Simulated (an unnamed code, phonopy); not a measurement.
# Calculated records

## CaSe (Fm-3m): phonons against volume

It takes space group Fm-3m (No. 225, cubic). Conventional cell: a = 5.791 Å, b = 5.791 Å, c = 5.791 Å, α = 90.00°, β = 90.00°, γ = 90.00°. Nearest to Ca lie 6 Se at 2.90 Å. Nearest to Se lie 6 Ca at 2.90 Å. Farther neighbours and most contacts between anions are not listed.

- method: DFT LDA, scalar-relativistic, plane waves, PAW
- program: the unnamed code and phonopy 4.10.0
- settings of one run: cutoff 420 eV, 8×8×8 k-mesh, fixed occupations, 4×4×4 q-mesh
- cost: 14 runs, 10 min in all on 4 threads of Arm Neoverse V2, shared host (the runs of this entry)
- notes: The database entry behind the starting cell differs from later determinations by our own check (0.1 to 0.3 % short, probably kX units).
- volume expansion coefficient at 300 K: 43.66 1e-6/K
- isothermal bulk modulus at 300 K: 53.78 GPa
- C_P at 300 K: 24.22 J/mol-atom/K
- Grüneisen parameter at 300 K: 1.466
- mean mode Grüneisen parameter at 300 K: 1.44

Near room temperature CaSe expands by 43.7 × 10⁻⁶/K in volume by LDA, with C_P = 24.2 J/(mol K) per mole of atoms and B_T = 53.8 GPa. The table stops at 800 K because beyond it the fitted volume comes within 1 % of the largest computed cell, where the fit loses its support.

[Hosts, paths, dates, database ids (printed as entryN), source tags and the programs' standing remarks are cut or masked in the printed files.]

[A step with changed settings may run another functional than the one named; its input shows which.]
